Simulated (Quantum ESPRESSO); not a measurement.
## Strain and the band edges of SnS2 (Berndtite-2T)

Aim: how do the band edges of SnS2 (Berndtite-2T) move and split under small strains?

Program: Quantum ESPRESSO 7.5. Level of theory: DFT PBEsol, scalar-relativistic, plane waves, PseudoDojo norm-conserving pseudopotentials. Results are calculated unless marked as measured.

The database entry behind the starting cell differs from later determinations by our own check (c about 0.5 % short), so it need not match the best structure at ambient conditions.

**1. Set-up**

It takes space group P-3m1 (No. 164, trigonal). Conventional cell: a = 3.639 Å, b = 3.639 Å, c = 5.868 Å, α = 90.00°, β = 90.00°, γ = 120.00°. Nearest to Sn lie 6 S at 2.56 Å. S has 3 Sn at 2.56 Å nearest. Farther neighbours and most contacts between anions are not listed.

Structure file:

```cif
data_structure
_symmetry_space_group_name_H-M 'P 1'
_symmetry_Int_Tables_number 1
_cell_length_a 3.6390
_cell_length_b 3.6390
_cell_length_c 5.8680
_cell_angle_alpha 90.000
_cell_angle_beta 90.000
_cell_angle_gamma 120.000
_cell_volume 67.30
loop_
_atom_site_label
_atom_site_type_symbol
_atom_site_fract_x
_atom_site_fract_y
_atom_site_fract_z
_atom_site_occupancy
Sn1 Sn 0.00000 0.00000 0.00000 1
S2 S 0.33333 0.66667 0.25000 1
S3 S 0.66667 0.33333 0.75000 1
```

**2. Ground state**

The self-consistent density of the unstrained cell, on which its band runs build.

Contents of scf.in:

```
&CONTROL
  calculation = 'scf'
  prefix      = 'x'
  outdir      = './tmp'
  pseudo_dir  = './pseudo'
  tprnfor     = .true.
  tstress     = .true.
/
&SYSTEM
  ibrav       = 0
  nat         = 3
  ntyp        = 2
  ecutwfc     = 72.0
  occupations = 'fixed'
  nbnd        = 15
/
&ELECTRONS
  conv_thr         = 1.0d-12
  mixing_beta      = 0.7
  electron_maxstep = 100
/
ATOMIC_SPECIES
 Sn    118.7100  Sn.upf
 S      32.0600  S.upf
CELL_PARAMETERS angstrom
     3.639000000    0.000000000    0.000000000
    -1.819500000    3.151466000    0.000000000
     0.000000000    0.000000000    5.868000000
ATOMIC_POSITIONS crystal
 Sn     0.000000000   0.000000000   0.000000000
 S      0.333333000   0.666667000   0.250000000
 S      0.666667000   0.333333000   0.750000000
K_POINTS automatic
 9 9 6 0 0 0
```

The run is started by

```console
$ OMP_NUM_THREADS=1 mpirun -n 8 pw.x -nk 8 -in scf.in > scf.out
```

Log:

```text
Program PWSCF v.7.5

     This program is part of the open-source Quantum ESPRESSO suite
     for quantum simulation of materials; please cite
         "P. Giannozzi et al., J. Phys.:Condens. Matter 21 395502 (2009);
         "P. Giannozzi et al., J. Phys.:Condens. Matter 29 465901 (2017);
         "P. Giannozzi et al., J. Chem. Phys. 152 154105 (2020);
     in publications or presentations arising from this work. More details at

     Message from routine setup:
[...]
Total force =     0.007737     Total SCF correction =     0.000000

     Computing stress (Cartesian axis) and pressure

          total   stress  (Ry/bohr**3)                   (kbar)     P=       14.46
   0.00009579   0.00000000   0.00000000           14.09        0.00        0.00
   0.00000000   0.00009579   0.00000000            0.00       14.09        0.00
  -0.00000000  -0.00000000   0.00010330           -0.00       -0.00       15.20

     Writing all to output data dir ./tmp/x.save/ :
     XML data file, charge density, pseudopotentials, collected wavefunctions

   JOB DONE.
[key lines of the parts left out:]
!    total energy              =    -201.41831709 Ry
convergence has been achieved in  14 iterations
```

It took 12 s on 8 MPI ranks of Arm Neoverse V2, shared host; peak memory 0.09 GiB.

Numbers from this step:

```yaml
free_energy: -2740.4358 eV
energy_per_atom: -913.4786 eV
volume_per_atom: 22.43 Å³
pressure: 1.446 GPa
gap_on_the_ground_state_mesh: 1.285 eV
```

At this level the gap is 1.28 eV on the k-mesh of the self-consistent run, which can miss the band edges.

**3. Curvature at the band edges**

Central differences along 13 directions give the curvature at each extremum. Two step lengths are used, which the caption names.

Contents of bands.in:

```
&CONTROL
  verbosity = 'high'
  calculation = 'bands'
  prefix      = 'x'
  outdir      = './tmp'
  pseudo_dir  = './pseudo'
/
&SYSTEM
  nbnd = 22
  ibrav       = 0
  nat         = 3
  ntyp        = 2
  ecutwfc     = 72.0
  occupations = 'fixed'
/
&ELECTRONS
  diago_full_acc = .true.
  diago_thr_init = 1.0d-9
  conv_thr         = 1.0d-12
  mixing_beta      = 0.7
  electron_maxstep = 100
/
ATOMIC_SPECIES
 Sn    118.7100  Sn.upf
 S      32.0600  S.upf
CELL_PARAMETERS angstrom
     3.639000000    0.000000000    0.000000000
    -1.819500000    3.151466000    0.000000000
     0.000000000    0.000000000    5.868000000
ATOMIC_POSITIONS crystal
 Sn     0.000000000   0.000000000   0.000000000
 S      0.333333000   0.666667000   0.250000000
 S      0.666667000   0.333333000   0.750000000
K_POINTS crystal
 265
   0.000000000  0.457765712  0.323733714 1
   0.023166594  0.446182415  0.323733714 1
   0.000000000  0.477828567  0.323733714 1
   0.000000000  0.457765712  0.361090562 1
   0.016381255  0.463761665  0.323733714 1
   0.016381255  0.435388503  0.323733714 1
   0.016381255  0.449575084  0.350148995 1
   0.016381255  0.449575084  0.297318433 1
      [... 257 more points cut here ...]
```

The run is started by

```console
$ OMP_NUM_THREADS=1 mpirun -n 8 pw.x -nk 8 -in bands.in > bands.out
```

Log:

```text
[banner, memory and clock lines left out]
Program PWSCF v.7.5

     Atomic positions and unit cell read from directory:
     ./tmp/x.save/

     Message from routine setup:
     using ibrav=0 with symmetry is DISCOURAGED, use correct ibrav instead

     G-vector sticks info

     bravais-lattice index     =            0
     lattice parameter (alat)  =       6.8767  a.u.
     unit-cell volume          =     454.1313 (a.u.)^3
     number of atoms/cell      =            3
     number of atomic types    =            2
     number of electrons       =        26.00
[...]
k = 0.0000 0.5517 0.2008 (  4683 PWs)   bands (ev):

[...]
13.0239  13.3631  16.7080  18.3993  18.9765  19.1183

          k = 0.0000 0.5286 0.2239 (  4694 PWs)   bands (ev):

[...]
13.0337  13.4593  16.7571  18.3021  18.7233  18.9334

     [... levels at further points cut ...]
          k = 0.3031 0.5087-0.3196 (  4669 PWs)   bands (ev):

   -14.2380 -14.2065 -14.1369 -14.1206 -14.0956  -4.8114  -4.5049  -0.4348
     2.3812   2.6805   3.3217   6.2493   6.3921   9.6709  11.8763  12.1832
    13.6752  15.0724  15.7275  15.8707  16.7837  18.8016

     XML data file, pseudopotentials, collected wavefunctions
```

It took 43 s on 8 MPI ranks; peak memory 0.09 GiB; 5.7 min of CPU time.

This step gave:

```
gap                             : 1.271 eV
least direct gap at the extrema : 1.846 eV
```

Principal masses from central differences at 0.008 and 0.03 1/Å; none where several bands meet, where no mass tensor could be fitted or where the gap at the point is too small for a parabola; 0.04 and 0.08 1/Å away from Γ, extrapolated to zero step, since the plane-wave count jumps with k. Band extrema:

```csv
band,point,k1,k2,k3,valleys in the zone,degeneracy,E - E_VBM (eV),direct gap there (eV),m1 (m_e),m2 (m_e),m3 (m_e),DOS mass of one valley (m_e),conductivity mass (m_e),non-parabolicity (1/eV)
conduction,"(0,0.46,0.32)",0,0.4578,0.3237,6,1,1.271,1.862,0.226,0.519,0.722,0.439,0.388,-
conduction,Γ,0,0,0,1,1,1.836,1.846,0.164,0.164,0.21,0.178,0.177,-
conduction,K,0.3333,0.3333,0,2,1,1.929,3.413,0.455,1.04,1.04,0.789,0.728,-
valence,Γ-K 0.18,0.0603,0.0603,0,6,1,0,2.506,0.315,3.21,7.69,1.98,0.828,-
valence,"(0.28,0.33,-0.47)",0.2764,0.3255,-0.4722,12,1,-0.3525,3.264,0.683,7.81,62.7,6.94,1.86,-
```

The refined gap is 1.271 eV, 14 meV under the value on the ground-state mesh, which misses an extremum.

**4. Ground state of the strained cell: uniform, +1 %**

Uniform scaling of the cell gives the volume potentials and the stiffness against it.

The cell differs from the one that the last finished run ended in (a 3.639 → 3.675 Å, b 3.639 → 3.675 Å, c 5.868 → 5.927 Å).

Contents of relax.in:

```
&CONTROL
  calculation   = 'relax'
  prefix        = 'x'
  outdir        = './tmp'
  pseudo_dir    = './pseudo'
  tprnfor       = .true.
  tstress       = .true.
  forc_conv_thr = 1.5d-04
  etot_conv_thr = 1.0d-06
  nstep         = 40
/
&SYSTEM
  ibrav       = 0
  nat         = 3
  ntyp        = 2
  ecutwfc     = 72.0
  occupations = 'fixed'
  nbnd        = 15
/
&ELECTRONS
  conv_thr         = 1.0d-10
  mixing_beta      = 0.7
  electron_maxstep = 100
/
&IONS
/
ATOMIC_SPECIES
 Sn    118.7100  Sn.upf
 S      32.0600  S.upf
CELL_PARAMETERS angstrom
     3.675390000    0.000000000    0.000000000
    -1.837695000    3.182980660    0.000000000
     0.000000000    0.000000000    5.926680000
ATOMIC_POSITIONS crystal
 Sn     0.000000000   0.000000000   0.000000000
 S      0.333333000   0.666667000   0.250000000
 S      0.666667000   0.333333000   0.750000000
K_POINTS automatic
 9 9 4 0 0 0
```

The run is started by

```console
$ OMP_NUM_THREADS=1 mpirun -n 8 pw.x -nk 8 -in relax.in > relax.out
```

Log:

```text
[banner, memory and clock lines left out]
Program PWSCF v.7.5

     Message from routine setup:
     using ibrav=0 with symmetry is DISCOURAGED, use correct ibrav instead

     G-vector sticks info

     bravais-lattice index     =            0
     lattice parameter (alat)  =       6.9455  a.u.
     unit-cell volume          =     467.8919 (a.u.)^3
     number of atoms/cell      =            3
     number of atomic types    =            2
     number of electrons       =        26.00
[...]
bfgs converged in   6 scf cycles and   5 bfgs steps
     (criteria: energy <  1.0E-06 Ry, force <  1.5E-04 Ry/Bohr)

     End of BFGS Geometry Optimization

     Final energy             =    -201.4186535690 Ry

     File ./tmp/x.bfgs deleted, as requested
Begin final coordinates

ATOMIC_POSITIONS (crystal)
[...]
S                0.3333330000        0.6666670000        0.2476940975
S                0.6666670000        0.3333330000        0.7523059025
End final coordinates

     XML data file, charge density, pseudopotentials, collected wavefunctions
[key lines of the parts left out:]
!    total energy              =    -201.41865357 Ry
convergence has been achieved in   2 iterations
```

The job ended after 27 s (8 MPI ranks; peak memory 0.18 GiB; 3.6 min of CPU time).

Step by step:

```csv
step,energy less that of the first step (eV),largest force (eV/Å)
1,0.0000,0.1442
2,-0.0008,0.1131
3,-0.0014,0.0788
4,-0.0019,0.0269
5,-0.0020,0.0001
6,-0.0020,0.0001
```

The atoms that moved most (Å):

```csv
atom,dx,dy,dz,length
S2,0.000,0.000,-0.014,0.014
S3,0.000,0.000,0.014,0.014
```

The relaxed structure:

```xyz
3
Lattice="3.6754 0.0000 0.0000 -1.8377 3.1830 0.0000 0.0000 0.0000 5.9267" Properties=species:S:1:pos:R:3 pbc="T T T"
Sn    0.0000    0.0000    0.0000
S     0.0000    2.1220    1.4680
S     1.8377    1.0610    4.4587
```

The relaxation ends 0.7 meV an atom lower, with a largest force of 7.3e-5 eV/Å.

**5. Strained cell: uniform, +1 %**

The levels at the band extrema in this cell.

Contents of bands.in:

```
&CONTROL
  verbosity = 'high'
  calculation   = 'bands'
  prefix        = 'x'
  outdir        = './tmp'
  pseudo_dir    = './pseudo'
/
&SYSTEM
  nbnd = 19
  ibrav       = 0
  nat         = 3
  ntyp        = 2
  ecutwfc     = 72.0
  occupations = 'fixed'
/
&ELECTRONS
  diago_full_acc = .true.
  diago_thr_init = 1.0d-9
  conv_thr         = 1.0d-10
  mixing_beta      = 0.7
  electron_maxstep = 100
/
ATOMIC_SPECIES
 Sn    118.7100  Sn.upf
 S      32.0600  S.upf
CELL_PARAMETERS angstrom
     3.675390000    0.000000000    0.000000000
    -1.837695000    3.182980660    0.000000000
     0.000000000    0.000000000    5.926680000
ATOMIC_POSITIONS crystal
 Sn     0.000000000   0.000000000   0.000000000
 S      0.333333000   0.666667000   0.247694098
 S      0.666667000   0.333333000   0.752305902
K_POINTS crystal
 8
  -0.457765712  0.457765712 -0.323733714 1
   0.000000000 -0.457765712 -0.323733714 1
  -0.457765712  0.000000000  0.323733714 1
   0.000000000  0.000000000  0.000000000 1
   0.333333333  0.333333333  0.000000000 1
  -0.120696229  0.060348115  0.000000000 1
  -0.060348115 -0.060348115  0.000000000 1
  -0.060348115  0.120696229  0.000000000 1
```

The run is started by

```console
$ OMP_NUM_THREADS=1 mpirun -n 8 pw.x -nk 8 -in bands.in > bands.out
```

Log:

```text
[banner, memory and clock lines left out]
Program PWSCF v.7.5

     Atomic positions and unit cell read from directory:
     ./tmp/x.save/

     Message from routine setup:
     using ibrav=0 with symmetry is DISCOURAGED, use correct ibrav instead

     G-vector sticks info

     bravais-lattice index     =            0
     lattice parameter (alat)  =       6.9455  a.u.
     unit-cell volume          =     467.8919 (a.u.)^3
     number of atoms/cell      =            3
     number of atomic types    =            2
     number of electrons       =        26.00
[...]
12.6784  12.9050  16.1693

          k =-0.4578-0.2643 0.2008 (  4824 PWs)   bands (ev):

[...]
12.6784  12.9050  16.1693

          k = 0.0000 0.0000 0.0000 (  4843 PWs)   bands (ev):

[...]
11.5833  15.1113  15.6646

     [... levels at further points cut ...]
          k =-0.0603 0.1045 0.0000 (  4829 PWs)   bands (ev):

   -14.5809 -14.5690 -14.5280 -14.5119 -14.5072  -7.2855  -5.2833   0.7501
     4.7321   4.9928   5.8235   5.9265   6.3465   8.6949  10.3896  11.2708
    11.8309  14.8033  15.2791

     XML data file, pseudopotentials, collected wavefunctions
```

Run time: 1.6 s. Hardware: 8 MPI ranks; peak memory 0.18 GiB; 12 s of CPU time.

From the highest filled level of the list; bands 1 to 13 are filled. Levels at the listed points:

```csv
k1,k2,k3,band 11 (eV),band 12 (eV),band 13 (eV),band 14 (eV),band 15 (eV),band 16 (eV)
-0.4578,0.4578,-0.3237,-2.089,-0.7628,-0.5717,1.245,4.544,6.089
0,-0.4578,-0.3237,-2.089,-0.7628,-0.5717,1.245,4.544,6.089
-0.4578,0,0.3237,-2.089,-0.7628,-0.5717,1.245,4.544,6.089
0,0,0,-0.418,-0.418,-0.0048,1.684,3.438,5.237
0.3333,0.3333,0,-3.218,-1.375,-1.375,1.937,6.837,6.837
-0.1207,0.0603,0,-0.523,-0.42,0,2.348,4.043,4.924
-0.0603,-0.0603,0,-0.523,-0.42,0,2.348,4.043,4.924
-0.0603,0.1207,0,-0.523,-0.42,0,2.348,4.043,4.924
```

**6. Ground state of the strained cell: uniform, -1 %**

The same strain reversed: the difference of the two runs gives the linear term.

The cell differs from the one that the last finished run ended in (a 3.675 → 3.603 Å, b 3.675 → 3.603 Å, c 5.927 → 5.809 Å).

Edit relax.in of step 4 so:

```diff
@@ -30,5 +30,5 @@
 CELL_PARAMETERS angstrom
-     3.675390000    0.000000000    0.000000000
-    -1.837695000    3.182980660    0.000000000
-     0.000000000    0.000000000    5.926680000
+     3.602610000    0.000000000    0.000000000
+    -1.801305000    3.119951340    0.000000000
+     0.000000000    0.000000000    5.809320000
 ATOMIC_POSITIONS crystal
```

The run is started by

```console
$ OMP_NUM_THREADS=1 mpirun -n 8 pw.x -nk 8 -in relax.in > relax.out
```

Log:

```text
[banner, memory and clock lines left out]
Program PWSCF v.7.5

     Message from routine setup:
     using ibrav=0 with symmetry is DISCOURAGED, use correct ibrav instead

     G-vector sticks info

     bravais-lattice index     =            0
     lattice parameter (alat)  =       6.8079  a.u.
     unit-cell volume          =     440.6431 (a.u.)^3
     number of atoms/cell      =            3
     number of atomic types    =            2
     number of electrons       =        26.00
[...]
bfgs converged in   6 scf cycles and   5 bfgs steps
     (criteria: energy <  1.0E-06 Ry, force <  1.5E-04 Ry/Bohr)

     End of BFGS Geometry Optimization

     Final energy             =    -201.4170087912 Ry

     File ./tmp/x.bfgs deleted, as requested
Begin final coordinates

ATOMIC_POSITIONS (crystal)
[...]
S                0.3333330000        0.6666670000        0.2565879190
S                0.6666670000        0.3333330000        0.7434120810
End final coordinates

     XML data file, charge density, pseudopotentials, collected wavefunctions
[key lines of the parts left out:]
!    total energy              =    -201.41700879 Ry
convergence has been achieved in   3 iterations
```

Run time: 27 s. Hardware: 8 MPI ranks; peak memory 0.18 GiB.

Relaxation path:

```csv
step,energy less that of the first step (eV),largest force (eV/Å)
1,0.0000,0.4585
2,-0.0076,0.3432
3,-0.0134,0.2181
4,-0.0173,0.0340
5,-0.0174,0.0004
6,-0.0174,0.0004
```

The atoms that moved most (Å):

```csv
atom,dx,dy,dz,length
S2,0.000,0.000,0.038,0.038
S3,0.000,0.000,-0.038,0.038
```

Final coordinates:

```
Sn S
1.0
     3.60261    0.00000    0.00000
    -1.80130    3.11995    0.00000
     0.00000    0.00000    5.80932
Sn S
1 2
Direct
  0.00000 0.00000 0.00000
  0.33333 0.66667 0.25659
  0.66667 0.33333 0.74341
```

The relaxation ends 5.8 meV an atom lower, with a largest force of 3.5e-4 eV/Å.

**7. Strained cell: uniform, -1 %**

Edit bands.in of step 5 so:

```diff
@@ -26,9 +26,9 @@
 CELL_PARAMETERS angstrom
-     3.675390000    0.000000000    0.000000000
-    -1.837695000    3.182980660    0.000000000
-     0.000000000    0.000000000    5.926680000
+     3.602610000    0.000000000    0.000000000
+    -1.801305000    3.119951340    0.000000000
+     0.000000000    0.000000000    5.809320000
 ATOMIC_POSITIONS crystal
  Sn     0.000000000   0.000000000   0.000000000
- S      0.333333000   0.666667000   0.247694098
- S      0.666667000   0.333333000   0.752305902
+ S      0.333333000   0.666667000   0.256587919
+ S      0.666667000   0.333333000   0.743412081
 K_POINTS crystal
```

The run is started by

```console
$ OMP_NUM_THREADS=1 mpirun -n 8 pw.x -nk 8 -in bands.in > bands.out
```

Log:

```text
[banner, memory and clock lines left out]
Program PWSCF v.7.5

     Atomic positions and unit cell read from directory:
     ./tmp/x.save/

     Message from routine setup:
     using ibrav=0 with symmetry is DISCOURAGED, use correct ibrav instead

     G-vector sticks info

     bravais-lattice index     =            0
     lattice parameter (alat)  =       6.8079  a.u.
     unit-cell volume          =     440.6431 (a.u.)^3
     number of atoms/cell      =            3
     number of atomic types    =            2
     number of electrons       =        26.00
[...]
13.4002  13.7790  17.0366

          k =-0.4578-0.2643 0.2008 (  4556 PWs)   bands (ev):

[...]
13.4002  13.7790  17.0366

          k = 0.0000 0.0000 0.0000 (  4571 PWs)   bands (ev):

[...]
12.6194  15.8821  16.6498

     [... levels at further points cut ...]
          k =-0.0603 0.1045 0.0000 (  4553 PWs)   bands (ev):

   -13.8003 -13.7862 -13.7362 -13.7178 -13.7119  -6.7488  -4.6195   1.2195
     5.5895   5.8396   6.6992   6.8061   7.1804   9.7833  11.4237  12.2473
    12.8529  15.7110  16.0025

     XML data file, pseudopotentials, collected wavefunctions
```

The job ended after 1.5 s (8 MPI ranks; peak memory 0.18 GiB; 11 s of CPU time).

From the highest filled level of the list; bands 1 to 13 are filled. Levels at the listed points:

```csv
k1,k2,k3,band 11 (eV),band 12 (eV),band 13 (eV),band 14 (eV),band 15 (eV),band 16 (eV)
-0.4578,0.4578,-0.3237,-2.272,-0.9144,-0.6206,1.221,4.526,5.904
0,-0.4578,-0.3237,-2.272,-0.9144,-0.6206,1.221,4.526,5.904
-0.4578,0,0.3237,-2.272,-0.9144,-0.6206,1.221,4.526,5.904
0,0,0,-0.3656,-0.3656,-0.0395,1.926,3.613,5.439
0.3333,0.3333,0,-3.379,-1.681,-1.681,1.748,6.801,6.801
-0.1207,0.0603,0,-0.4812,-0.3743,0,2.603,4.243,5.067
-0.0603,-0.0603,0,-0.4812,-0.3743,0,2.603,4.243,5.067
-0.0603,0.1207,0,-0.4812,-0.3743,0,2.603,4.243,5.067
```

**8. Ground state of the strained cell: along x, +1 %**

A stretch along x gives the potentials and stresses for that axis.

The cell differs from the one that the last finished run ended in (a 3.603 → 3.675 Å, b 3.603 → 3.648 Å, c 5.809 → 5.868 Å, γ 120.0 → 120.2°).

Edit relax.in of step 6 so:

```diff
@@ -30,5 +30,5 @@
 CELL_PARAMETERS angstrom
-     3.602610000    0.000000000    0.000000000
-    -1.801305000    3.119951340    0.000000000
-     0.000000000    0.000000000    5.809320000
+     3.675390000    0.000000000    0.000000000
+    -1.837695000    3.151466000    0.000000000
+     0.000000000    0.000000000    5.868000000
 ATOMIC_POSITIONS crystal
```

The run is started by

```console
$ OMP_NUM_THREADS=1 mpirun -n 8 pw.x -nk 8 -in relax.in > relax.out
```

Log:

```text
[banner, memory and clock lines left out]
Program PWSCF v.7.5

     Message from routine setup:
     using ibrav=0 with symmetry is DISCOURAGED, use correct ibrav instead

     G-vector sticks info

     bravais-lattice index     =            0
     lattice parameter (alat)  =       6.9455  a.u.
     unit-cell volume          =     458.6726 (a.u.)^3
     number of atoms/cell      =            3
     number of atomic types    =            2
     number of electrons       =        26.00
[...]
bfgs converged in   5 scf cycles and   4 bfgs steps
     (criteria: energy <  1.0E-06 Ry, force <  1.5E-04 Ry/Bohr)

     End of BFGS Geometry Optimization

     Final energy             =    -201.4185548576 Ry

     File ./tmp/x.bfgs deleted, as requested
Begin final coordinates

ATOMIC_POSITIONS (crystal)
[...]
S                0.3334822981        0.6669655962        0.2511113391
S                0.6665177019        0.3330344038        0.7488886609
End final coordinates

     XML data file, charge density, pseudopotentials, collected wavefunctions
[key lines of the parts left out:]
!    total energy              =    -201.41855486 Ry
convergence has been achieved in   6 iterations
```

Wall time 45 s (8 MPI ranks); peak memory 0.18 GiB; 5.9 min of CPU time.

Step by step:

```csv
step,energy less that of the first step (eV),largest force (eV/Å)
1,0.0000,0.0717
2,-0.0002,0.0555
3,-0.0003,0.0378
4,-0.0005,0.0116
5,-0.0005,0.0027
```

The relaxed structure:

```
CELL_PARAMETERS angstrom
3.67539 0.00000 0.00000
-1.83770 3.15147 0.00000
0.00000 0.00000 5.86800
ATOMIC_POSITIONS crystal
Sn 0.00000 0.00000 0.00000
S 0.33348 0.66697 0.25111
S 0.66652 0.33303 0.74889
```

First to last step the energy falls by 0.000 eV; the largest move, 0.007 Å, is that of S3 and 1 other atom alike.

(Part 1 of 2 ends here.)

[Launcher and loader lines and one remark on files are left out of these logs.]

[Logs are printed without paths, hosts, clocks, repeated set-up lines and the standing remarks that a program may print on its own settings, such as how far it seeks lower states.]

[Hosts, paths, dates, database ids (printed as entryN), source tags and the programs' standing remarks are cut or masked in the printed files.]
